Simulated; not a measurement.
# Pulling apart: apex to apex contact, between Ag (111) faces with pyramids, part 6 of 6

When does the contact break, and what does it conduct before?

The experiment to be reproduced. At 4.2 K the conductance histogram of silver contacts is dominated by one sharp peak at 1 G0 (Thijssen et al., Phys. Rev. Lett. (2006), arXiv:cond-mat/0509376).

DFT PBE, plane waves, PAW; relaxation of a junction, electrodes held but for their tips (the session's first sound run).

So far, conductance of the junction (G₀): step 3 (transmission between the leads, displacement -1 Å) 1.02; step 5 (displacement -0.7 Å) 1.01; step 7 (displacement -0.4 Å) 0.989; step 9 (displacement -0.1 Å) 0.970; step 11 (displacement 0.3 Å) 0.952.

**14. Transmission, displacement 0.7 Å**

This step: DFT PBE, plane waves, PAW; transmission of a junction between electrodes.

The transmission is computed for this geometry in the same way.

File input.yaml:

```yaml
crystal:
  lattice:
    - [8.8034794258, 0.0, 0.0]
    - [4.4017397129, 7.6240368244, 0.0]
    - [0.0, 0.0, 24.5696358756]
  atoms:
    - { symbol: Ag, position: [0.722222222, 0.722222222, 0.0] }
    - { symbol: Ag, position: [0.722222222, 0.055555556, 0.0] }
    - { symbol: Ag, position: [0.722222222, 0.388888889, 0.0] }
    - { symbol: Ag, position: [0.055555556, 0.722222222, 0.0] }
    - { symbol: Ag, position: [0.0555555557, 0.0555555557, 0.0] }
    - { symbol: Ag, position: [0.0555555557, 0.3888888887, 0.0] }
    - { symbol: Ag, position: [0.388888889, 0.722222222, 0.0] }
    - { symbol: Ag, position: [0.3888888887, 0.0555555557, 0.0] }
    - { symbol: Ag, position: [0.388888889, 0.388888889, 0.0] }
    - { symbol: Ag, position: [0.8333333333, 0.8333333333, 0.09751889] }
    - { symbol: Ag, position: [0.833333333, 0.166666667, 0.09751889] }
    - { symbol: Ag, position: [0.833333333, 0.5, 0.09751889] }
    - { symbol: Ag, position: [0.166666667, 0.833333333, 0.09751889] }
    - { symbol: Ag, position: [0.1666666667, 0.1666666667, 0.09751889] }
    - { symbol: Ag, position: [0.166666667, 0.5, 0.09751889] }
    - { symbol: Ag, position: [0.5, 0.833333333, 0.09751889] }
    - { symbol: Ag, position: [0.5, 0.166666667, 0.09751889] }
    - { symbol: Ag, position: [0.5, 0.5, 0.09751889] }
    - { symbol: Ag, position: [0.9444444443, 0.9444444443, 0.19503778] }
    - { symbol: Ag, position: [0.944444444, 0.277777778, 0.19503778] }
    - { symbol: Ag, position: [0.9444444443, 0.6111111113, 0.19503778] }
    - { symbol: Ag, position: [0.277777778, 0.944444444, 0.19503778] }
    - { symbol: Ag, position: [0.277777778, 0.277777778, 0.19503778] }
    - { symbol: Ag, position: [0.277777778, 0.611111111, 0.19503778] }
    - { symbol: Ag, position: [0.6111111113, 0.9444444443, 0.19503778] }
    - { symbol: Ag, position: [0.611111111, 0.277777778, 0.19503778] }
    - { symbol: Ag, position: [0.611111111, 0.611111111, 0.19503778] }
    - { symbol: Ag, position: [0.3929028446, 0.3929028446, 0.2895591625] }
    - { symbol: Ag, position: [0.7141943108, 0.3929028446, 0.2895591625] }
    - { symbol: Ag, position: [0.3929028446, 0.7141943108, 0.2895591625] }
    - { symbol: Ag, position: [0.5, 0.5, 0.3892696172] }
    - { symbol: Ag, position: [0.5, 0.5, 0.5132114928] }
    - { symbol: Ag, position: [0.6070971554, 0.6070971554, 0.6129219475] }
    - { symbol: Ag, position: [0.2858056892, 0.6070971554, 0.6129219475] }
    - { symbol: Ag, position: [0.6070971554, 0.2858056892, 0.6129219475] }
    - { symbol: Ag, position: [0.388888889, 0.388888889, 0.70744333] }
    - { symbol: Ag, position: [0.388888889, 0.722222222, 0.70744333] }
    - { symbol: Ag, position: [0.3888888887, 0.0555555557, 0.70744333] }
    - { symbol: Ag, position: [0.722222222, 0.388888889, 0.70744333] }
    - { symbol: Ag, position: [0.722222222, 0.722222222, 0.70744333] }
    - { symbol: Ag, position: [0.722222222, 0.055555556, 0.70744333] }
    - { symbol: Ag, position: [0.0555555557, 0.3888888887, 0.70744333] }
    - { symbol: Ag, position: [0.055555556, 0.722222222, 0.70744333] }
    - { symbol: Ag, position: [0.0555555557, 0.0555555557, 0.70744333] }
    - { symbol: Ag, position: [0.5, 0.5, 0.80496222] }
    - { symbol: Ag, position: [0.5, 0.833333333, 0.80496222] }
    - { symbol: Ag, position: [0.5, 0.166666667, 0.80496222] }
    - { symbol: Ag, position: [0.833333333, 0.5, 0.80496222] }
    - { symbol: Ag, position: [0.8333333333, 0.8333333333, 0.80496222] }
    - { symbol: Ag, position: [0.833333333, 0.166666667, 0.80496222] }
    - { symbol: Ag, position: [0.166666667, 0.5, 0.80496222] }
    - { symbol: Ag, position: [0.166666667, 0.833333333, 0.80496222] }
    - { symbol: Ag, position: [0.1666666667, 0.1666666667, 0.80496222] }
    - { symbol: Ag, position: [0.611111111, 0.611111111, 0.90248111] }
    - { symbol: Ag, position: [0.6111111113, 0.9444444443, 0.90248111] }
    - { symbol: Ag, position: [0.611111111, 0.277777778, 0.90248111] }
    - { symbol: Ag, position: [0.9444444443, 0.6111111113, 0.90248111] }
    - { symbol: Ag, position: [0.9444444443, 0.9444444443, 0.90248111] }
    - { symbol: Ag, position: [0.944444444, 0.277777778, 0.90248111] }
    - { symbol: Ag, position: [0.277777778, 0.611111111, 0.90248111] }
    - { symbol: Ag, position: [0.277777778, 0.944444444, 0.90248111] }
    - { symbol: Ag, position: [0.277777778, 0.277777778, 0.90248111] }
kpoints:
  mp_grid: { grid: [4, 4, 1] }
scf:
  occupations: { method: fermi_dirac, width: 0.1 }
hamiltonian:
  xc: pbe
output:
  transmission:
    leads: [[53, 0]]
    e_range: [-0.28, 0.28]
    de: 0.035
    kmesh: [4, 4]
  write_potential: true
  write_density: true
  volumetric_format: npy
```

Run with:

```bash
> dft run input.yaml --threads 8 --pin off --max-ram 20480MiB --backend cpu --events-out ev --progress --plain --runs-dir out
```

Numbers of over 12 decimals in the logs are rounded to 6 here.

What it wrote:

```text
[...]
Crystal: 62 atoms, lattice volume = 1649.066 Å³
Basis set: ecut = 420 eV, 32261 PW (Γ)
Bands: 707, of which v1, the nominal top of the filled ones, is band 589 counted from 1 (588 counted from 0)
Symmetry: 12 space group operations
[...]
k-points: 4 of 16
[...]
--- Transmission ---
  basis      : 583 plane waves across, 31 finite elements along
  points     : 4, standing for a mesh of 4 x 4
[...]
filled         : 9.8 meV over the level at which it is neutral
    channels       : 7.687500e0 a spin
[...]
junction   : crystal 0 to crystal 0, -0.50 to 21.67 Å
    transmission   : 9.343317e-1 a spin
[...]
resistance     : 8.1274e-3 Ω µm² beyond half of each lead's own
[key lines of the parts left out:]
SCF converged after 8 iterations
Free energy (F): -470604.548240 eV
Fermi energy:    9.553181 eV
```

Wall time 20 min (8 threads of AMD EPYC 7R43, shared host); peak memory 15 GiB; 2.2 h of CPU time.

Table of transmission, one spin by energy, zero at the Fermi level:

| energy (eV) | transmission, one spin |
| --- | --- |
| -0.280 | 0.915 |
| -0.245 | 0.904 |
| -0.210 | 0.909 |
| -0.175 | 0.915 |
| -0.140 | 0.924 |
| -0.105 | 0.982 |
| -0.070 | 0.942 |
| -0.035 | 0.935 |
| 0.000 | 0.934 |
| 0.035 | 0.935 |
| 0.070 | 0.936 |
| 0.105 | 0.936 |
| 0.140 | 0.936 |
| 0.175 | 0.925 |
| 0.210 | 0.931 |
| 0.245 | 0.912 |
| 0.280 | 0.885 |

The conductance is 0.936 G₀. The conductance is 0.98 times that of the last run that gave one. The lead's Hamiltonian steps by 24.3 meV, which the program lets pass, though it counts in the error estimate. The largest term of the program's error estimate is 36 %, from the k-mesh.

**15. Comparing the runs**

Times are for 8 threads of AMD EPYC 7R43, shared host. The series side by side:

| no. | displacement (Å) | conductance at 300 K (G₀) | time | memory (GiB) |
| --- | --- | --- | --- | --- |
| 1 | -1 | 1.020 | 15 min | 14 |
| 2 | -0.7 | 1.006 | 14 min | 14 |
| 3 | -0.4 | 0.9893 | 14 min | 14 |
| 4 | -0.1 | 0.9699 | 13 min | 15 |
| 5 | 0.3 | 0.9516 | 14 min | 15 |
| 6 | 0.7 | 0.9360 | 20 min | 15 |

The runs together. Transmission against energy, zero at the Fermi level:

| energy (eV) | -1 | -0.7 | -0.4 | -0.1 | 0.3 | 0.7 |
| --- | --- | --- | --- | --- | --- | --- |
| -0.280 | 0.972 | 0.961 | 0.953 | 0.947 | 0.939 | 0.915 |
| -0.245 | 0.958 | 0.947 | 0.940 | 0.934 | 0.927 | 0.904 |
| -0.210 | 0.962 | 0.950 | 0.942 | 0.936 | 0.929 | 0.909 |
| -0.175 | 0.967 | 0.954 | 0.945 | 0.939 | 0.933 | 0.915 |
| -0.140 | 0.972 | 0.957 | 0.947 | 0.941 | 0.936 | 0.924 |
| -0.105 | 0.979 | 0.963 | 0.954 | 0.951 | 0.953 | 0.982 |
| -0.070 | 0.989 | 0.977 | 0.975 | 0.991 | 0.992 | 0.942 |
| -0.035 | 1.01 | 1.00 | 1.01 | 0.990 | 0.957 | 0.935 |
| 0.000 | 1.03 | 1.02 | 0.997 | 0.968 | 0.948 | 0.934 |
| 0.035 | 1.04 | 1.01 | 0.980 | 0.958 | 0.944 | 0.935 |
| 0.070 | 1.04 | 0.999 | 0.969 | 0.952 | 0.941 | 0.936 |
| 0.105 | 1.03 | 0.986 | 0.960 | 0.947 | 0.939 | 0.936 |
| 0.140 | 1.01 | 0.973 | 0.950 | 0.940 | 0.935 | 0.936 |
| 0.175 | 0.924 | 0.938 | 0.912 | 0.906 | 0.909 | 0.925 |
| 0.210 | 0.959 | 0.926 | 0.912 | 0.911 | 0.917 | 0.931 |
| 0.245 | 0.881 | 0.853 | 0.845 | 0.855 | 0.876 | 0.912 |
| 0.280 | 0.835 | 0.842 | 0.883 | 0.942 | 0.962 | 0.885 |

**16. Outcome**

* conductance at -1.0 Å: 1.02 G₀
* conductance at -0.7 Å: 1.01 G₀
* conductance at -0.4 Å: 0.989 G₀
* conductance at -0.1 Å: 0.970 G₀
* conductance at 0.3 Å: 0.952 G₀
* conductance at 0.7 Å: 0.936 G₀
* largest mean force between two steps, from the relaxed energies: 0.97 nN
* conductance of the contact, histogram peak, measured: 1 G₀ (Thijssen et al., Phys. Rev. Lett. (2006), arXiv:cond-mat/0509376)

What this shows: The computed conductance ahead of the peak force of 0.95 G₀ stands against 1 G₀ measured, 0.95 times the nearest measured value. One ideal geometry is set against a histogram over many junctions. Along the trace the conductance goes from 1.02 G₀ to 0.936 G₀. The mean force, from the relaxations' energies at zero smearing, peaks at 0.97 nN between 0.3 and 0.7 Å, and it has not fallen to half of that by the last step, so the contact still bears load. Only 8 atoms are free, and every relaxation keeps 12 symmetry operations or more, which bars some slips and sideways moves. On the relaxations' thin mesh such forces are good to some tenths of a nN. Each step is relaxed from the one before without thermal motion; a real trace also samples thermal rearrangements. Transport is coherent and elastic here: the atoms are frozen, so scattering by vibrations plays no part. One term of the program's error estimate for a conductance, of a junction or of the perfect wire, reaches 36 % in this session.

[Logs are printed without paths, hosts, clocks, repeated set-up lines and the standing remarks that a program may print on its own settings, such as how far it seeks lower states.]

[Hosts, paths, dates, database ids (printed as entryN), source tags and the programs' standing remarks are cut or masked in the printed files.]
